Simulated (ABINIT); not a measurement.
# Quasiparticle gap of PtSeS (P3m1) in ABINIT, part 3 of 3

Aim: the G0W0 gap of PtSeS (P3m1) on PBEsol with spin-orbit coupling, step by step.

ABINIT 10.8.3; PBEsol and many-body steps on it, plane waves. Known limits of the many-body steps: not at the basis limit; screening head approximate; d states lean on the start; coarse k mesh.

So far. Step 4 (Empty states on the mesh, 3×3×2 mesh, 120 bands): On this mesh the gap is 0.391 eV. Step 5 (Screening, 3×3×2 mesh, 110 bands, screening to 98 eV): Local fields lower ε∞ by 18 %. On a Γ-centred mesh this coarse the value itself is usually too large, while a short band sum pulls it down.

### 6. Self-energy, 3×3×2 mesh, 110 bands, screening to 98 eV

The self-energy is evaluated for the states that the input lists, and the levels follow from it, in one-shot runs by the linearised quasiparticle equation.

This step: G0W0 on PBEsol with spin-orbit coupling, plane waves, norm-conserving pseudopotentials.

Contents of run.abi:

```
acell 3*1.0 Angstrom
rprim 
  3.682483399834 -0.000000000008 0.000000000000
  -1.841241699910 3.189124173275 0.000000000000
  0.000000000000 0.000000000000 5.426380000000
ntypat 3
znucl 78 34 16
natom 3
typat 1 2 3
xred 
  0.333333333333 0.666666666667 0.008069000000
  -0.000000000000 0.000000000000 0.761670000000
  0.666666666667 0.333333333333 0.230261000000
pp_dirpath "pseudos"
pseudos "Pt.upf, Se.upf, S.upf"
ecut 48
nspinor 2
ngkpt 3 3 2
nshiftk 1
shiftk 0 0 0
kptopt 1
chksymbreak 0
istwfk *1
occopt 1
irdwfk 1
optdriver 4
nband 110
gwcalctyp 0
ecutsigx 48
symsigma 0
nkptgw 2
kptgw 
  0.0000000000 0.0000000000 0.0000000000
  0.3333333333 0.3333333333 0.0000000000
bdgw 
  45 52
  46 51
ecuteps 3.6
irdscr 1
ppmodel 1
indata_prefix "in"
outdata_prefix "out"
tmpdata_prefix "tmp"
```

On the command line:

```
> OMP_NUM_THREADS=1 mpirun -n 8 abinit run.abi > log
```

Numbers of over 12 decimals in the logs are rounded to 6 here.

What it wrote:

```text
.Version 10.8.3 of ABINIT. v10.8.2 released Aug 2026.

 Symmetries : space group P3 m 1 (#156); Bravais hP (primitive hexag.)
[... echo of the input left out ...]
== DATASET  1 ==================================================================
-   mpi_nproc: 8, omp_nthreads: 1 (-1 if OMP is not activated)

--- !DatasetInfo
iteration_state: {dtset: 1, }
dimensions: {natom: 3, nkpt: 6, mband: 110, nsppol: 1, nspinor: 2, nspden: 1, mpw: 6848, }
cutoff_energies: {ecut:  48.0, pawecutdg:  -1.0, }
electrons: {nelect:   4.80000000E+01, charge:   0.00000000E+00, occopt:   1.00000000E+00, tsmear:   1.00000000E-02, }

 SIGMA: Calculation of the GW corrections

 Based on a program developped by R.W. Godby, V. Olevano, G. Onida, and L. Reining.
 Incorporated in ABINIT by V. Olevano, G.-M. Rignanese, and M. Torrent.
.Using double precision arithmetic ; gwpc =  8

[... cell and pseudopotentials left out ...]
--------------------------------------------------------------------------------

 ==== K-mesh for the wavefunctions ====
 Number of points in the irreducible wedge :     6
[... list of points left out ...]
 Together with  6 symmetry operations and time-reversal symmetry
 yields    18 points in the full Brillouin Zone.

 ==== Q-mesh for screening function ====
 Number of points in the irreducible wedge :     6
[... list of points left out ...]
 Together with  6 symmetry operations and time-reversal symmetry
 yields    18 points in the full Brillouin Zone.

 vcoul_init : cutoff-mode = AUXILIARY_FUNCTION
 q-points for optical limit:   1
     1)      0.000010    0.000020    0.000030
 setmesh: FFT mesh size selected  =    40x   40x   64
          total number of points  =       102400

 Number of electrons calculated from density =   48.0000; Expected =   48.0000
 average of density, n =  0.111615
 r_s =    1.2884
 omega_plasma =   32.2268 [eV]

 === KS Band Gaps ===
  >>>> For spin  1
   Minimum direct gap =   1.5859 [eV], located at k-point      :   0.3333  0.3333  0.0000
   Fundamental gap    =   0.3912 [eV], Top of valence bands at :   0.0000  0.0000  0.0000
                                       Bottom of conduction at :   0.3333  0.3333  0.0000
 SIGMA fundamental parameters:
 PLASMON POLE MODEL  1
 number of plane-waves for SigmaX                 6775
 number of plane-waves for SigmaC and W            135
 number of plane-waves for wavefunctions          6775
 number of bands                                   110
 number of independent spin polarizations            1
 number of spinorial components                      2
 number of k-points in IBZ                           6
 number of q-points in IBZ                           6
 number of symmetry operations                       6
 number of k-points in BZ                           18
 number of q-points in BZ                           18
 number of frequencies for dSigma/dE                 9
 frequency step for dSigma/dE [eV]                0.25
 number of omega for Sigma on real axis              0
 max omega for Sigma on real axis  [eV]           0.00
 zcut for avoiding poles [eV]                     0.10

 EPSILON^-1 parameters (SCR file):
 dimension of the eps^-1 matrix on file            135
 dimension of the eps^-1 matrix used               135
 number of plane-waves for wavefunctions          6775
 number of bands                                   110
 number of q-points in IBZ                           6
 number of frequencies                               2
 number of real frequencies                          1
 number of imag frequencies                          1

 matrix elements of self-energy operator (all in [eV])

 Perturbative Calculation

--- !SelfEnergy_ee
iteration_state: {dtset: 1, }
kpoint     : [   0.000,    0.000,    0.000, ]
spin       : 1
KS_gap     :    1.916
QP_gap     :    2.738
Delta_QP_KS:    0.822
data: !SigmaeeData |
     Band     E0 <VxcDFT>   SigX SigC(E0)      Z dSigC/dE  Sig(E)    E-E0       E
       45   6.266 -14.427 -16.217   2.184   0.794  -0.259 -14.114   0.313   6.578
       46   6.266 -14.427 -16.217   2.184   0.794  -0.259 -14.114   0.313   6.578
       47   6.990 -14.180 -15.370   1.699   0.790  -0.266 -13.778   0.401   7.392
       48   6.990 -14.180 -15.370   1.699   0.790  -0.266 -13.778   0.401   7.392
       49   8.906 -16.930 -13.301  -2.093   0.796  -0.256 -15.706   1.223  10.130
       50   8.906 -16.930 -13.301  -2.093   0.796  -0.256 -15.706   1.223  10.130
       51   9.065 -17.136 -13.392  -2.158   0.795  -0.259 -15.876   1.260  10.325
       52   9.065 -17.136 -13.392  -2.158   0.795  -0.259 -15.876   1.260  10.325

--- !SelfEnergy_ee
iteration_state: {dtset: 1, }
kpoint     : [   0.333,    0.333,    0.000, ]
spin       : 1
KS_gap     :    1.586
QP_gap     :    2.154
Delta_QP_KS:    0.568
data: !SigmaeeData |
     Band     E0 <VxcDFT>   SigX SigC(E0)      Z dSigC/dE  Sig(E)    E-E0       E
       46   5.508 -18.244 -21.579   4.119   0.786  -0.272 -17.628   0.617   6.124
       47   5.521 -16.664 -19.794   3.684   0.783  -0.276 -16.230   0.434   5.955
       48   5.796 -18.033 -21.310   4.022   0.784  -0.275 -17.448   0.584   6.380
       49   7.382 -16.612 -12.972  -2.196   0.798  -0.253 -15.459   1.152   8.534
       50   7.481 -17.258 -13.604  -2.113   0.797  -0.254 -16.029   1.229   8.710
       51   7.666 -16.647 -12.958  -2.249   0.798  -0.253 -15.498   1.149   8.815

== END DATASET(S) ==============================================================
================================================================================

 -outvars: echo values of variables after computation  --------
           etotal      0.0000000000E+00
            nband         110
             nkpt           6
          spgroup         156
 [... the other variables as echoed above ...]

 Calculation completed.
```

Wall time 36 s (8 MPI ranks of Arm Neoverse N1, shared host); peak memory 2.3 GiB.

This step gave:

| Quantity | Value |
| --- | --- |
| G0W0 gap on the points computed | 1.142 eV |
| starting gap on the mesh | 0.3913 eV |
| k of the valence top | 0, 0, 0 |
| k of the conduction bottom | 0.3333, 0.3333, 0 |
| Z at the valence top | 0.79 |
| Z at the conduction bottom | 0.798 |
| least direct G0W0 gap on the computed points | 2.154 eV |

The gap on the mesh goes from 0.39 eV to 1.14 eV, a correction of +0.75 eV.

Limits: finite bands, cutoff and mesh; screening head approximate; d states lean on the start; coarse k mesh. v1 is the top filled band, c1 the lowest empty one. The levels before and after the correction (eV, zero at the valence-band top of each column):

|  | conduction bottom | valence top |
| --- | --- | --- |
| Kohn-Sham | 0.39 | 0.00 |
| G0W0 | 1.14 | 0.00 |

|  | level | energy (eV) |
| --- | --- | --- |
| Kohn-Sham | Γ v4-v3 | -0.725 |
| Kohn-Sham | Γ v2-v1 | 0.000 |
| Kohn-Sham | Γ c1-c2 | 1.916 |
| Kohn-Sham | Γ c3-c4 | 2.075 |
| Kohn-Sham | (0.333 0.333 0) v3 | -1.483 |
| Kohn-Sham | (0.333 0.333 0) v2 | -1.469 |
| Kohn-Sham | (0.333 0.333 0) v1 | -1.195 |
| Kohn-Sham | (0.333 0.333 0) c1 | 0.391 |
| Kohn-Sham | (0.333 0.333 0) c2 | 0.491 |
| Kohn-Sham | (0.333 0.333 0) c3 | 0.676 |
| G0W0 | Γ v4-v3 | -0.814 |
| G0W0 | Γ v2-v1 | 0.000 |
| G0W0 | Γ c1-c2 | 2.738 |
| G0W0 | Γ c3-c4 | 2.933 |
| G0W0 | (0.333 0.333 0) v3 | -1.268 |
| G0W0 | (0.333 0.333 0) v2 | -1.437 |
| G0W0 | (0.333 0.333 0) v1 | -1.012 |
| G0W0 | (0.333 0.333 0) c1 | 1.142 |
| G0W0 | (0.333 0.333 0) c2 | 1.318 |
| G0W0 | (0.333 0.333 0) c3 | 1.423 |

### 7. Where the time went

Times are wall times on the hardware named with each run, good to a factor of about two.

| step | time | share | memory (GiB) |
| --- | --- | --- | --- |
| ground state | 7.3 min | 44 % | 1.1 |
| bands along the symmetry lines | 4.7 min | 28 % | 1.2 |
| empty states on the mesh | 2.9 min | 17 % | 0.73 |
| screening | 65 s | 7 % | 3.2 |
| self-energy | 36 s | 4 % | 2.3 |

### 8. Results

```yaml
pbesol_gap: 0.39 eV, indirect
g0w0_gap_on_the_mesh: 1.14 eV
gw_settings: 3×3×2 mesh, 110 bands, screening to 98 eV, Godby-Needs plasmon pole
known_limits: not at the basis limit; screening head approximate; d states lean on the start; coarse k mesh
```

What this shows: G0W0 moves the gap on the mesh from 0.39 eV to 1.14 eV (+0.75 eV), with Z of 0.79 and 0.80 at the edges. Local fields lower the RPA ε∞ on this mesh from 16.35 to 13.44; a Γ-centred mesh this coarse tends to raise both, most where the direct gap is narrow, while a short band sum lowers them. Only 2 of the mesh's irreducible points were corrected, so a valley elsewhere could overtake. The dearest step here is «ground state». Bands and cutoff are finite, so the gap is not at the basis limit. The miss can reach some tenths of an eV and take either sign; the mesh is an error of its own. In the G0W0 run levels were corrected at 2 k points alone, so a gap called «on the mesh» is the least over those, and an edge elsewhere would be missed. The 3×3×2 mesh is coarse for this cell, which bears on the long-range parts of exchange and screening. The long-wavelength limit of the screening leaves out the non-local commutator, which shifts ε∞. With d states at the gap, one-shot GW leans hard on its start.

[Paths, hosts, dates, memory and timing lines, banners, echoed tables and standing remarks are left out of the program output.]

[Logs are printed without paths, hosts, clocks, repeated set-up lines and the standing remarks that a program may print on its own settings, such as how far it seeks lower states.]

[Runs of the session that timed out or met a known fault of the program may be left out.]

[Hosts, paths, dates, database ids (printed as entryN), source tags and the programs' standing remarks are cut or masked in the printed files.]

[G0W0 gaps are taken among the corrected bands and points alone; a level outside them can change the order at an edge.]

[Where the unnamed code stands beside ABINIT at settings called matched, ABINIT's density can come from a denser mesh and the files from another edition; pairs whose starting gaps differed by over 0.03 eV were left out, so agreement reads better than it is.]
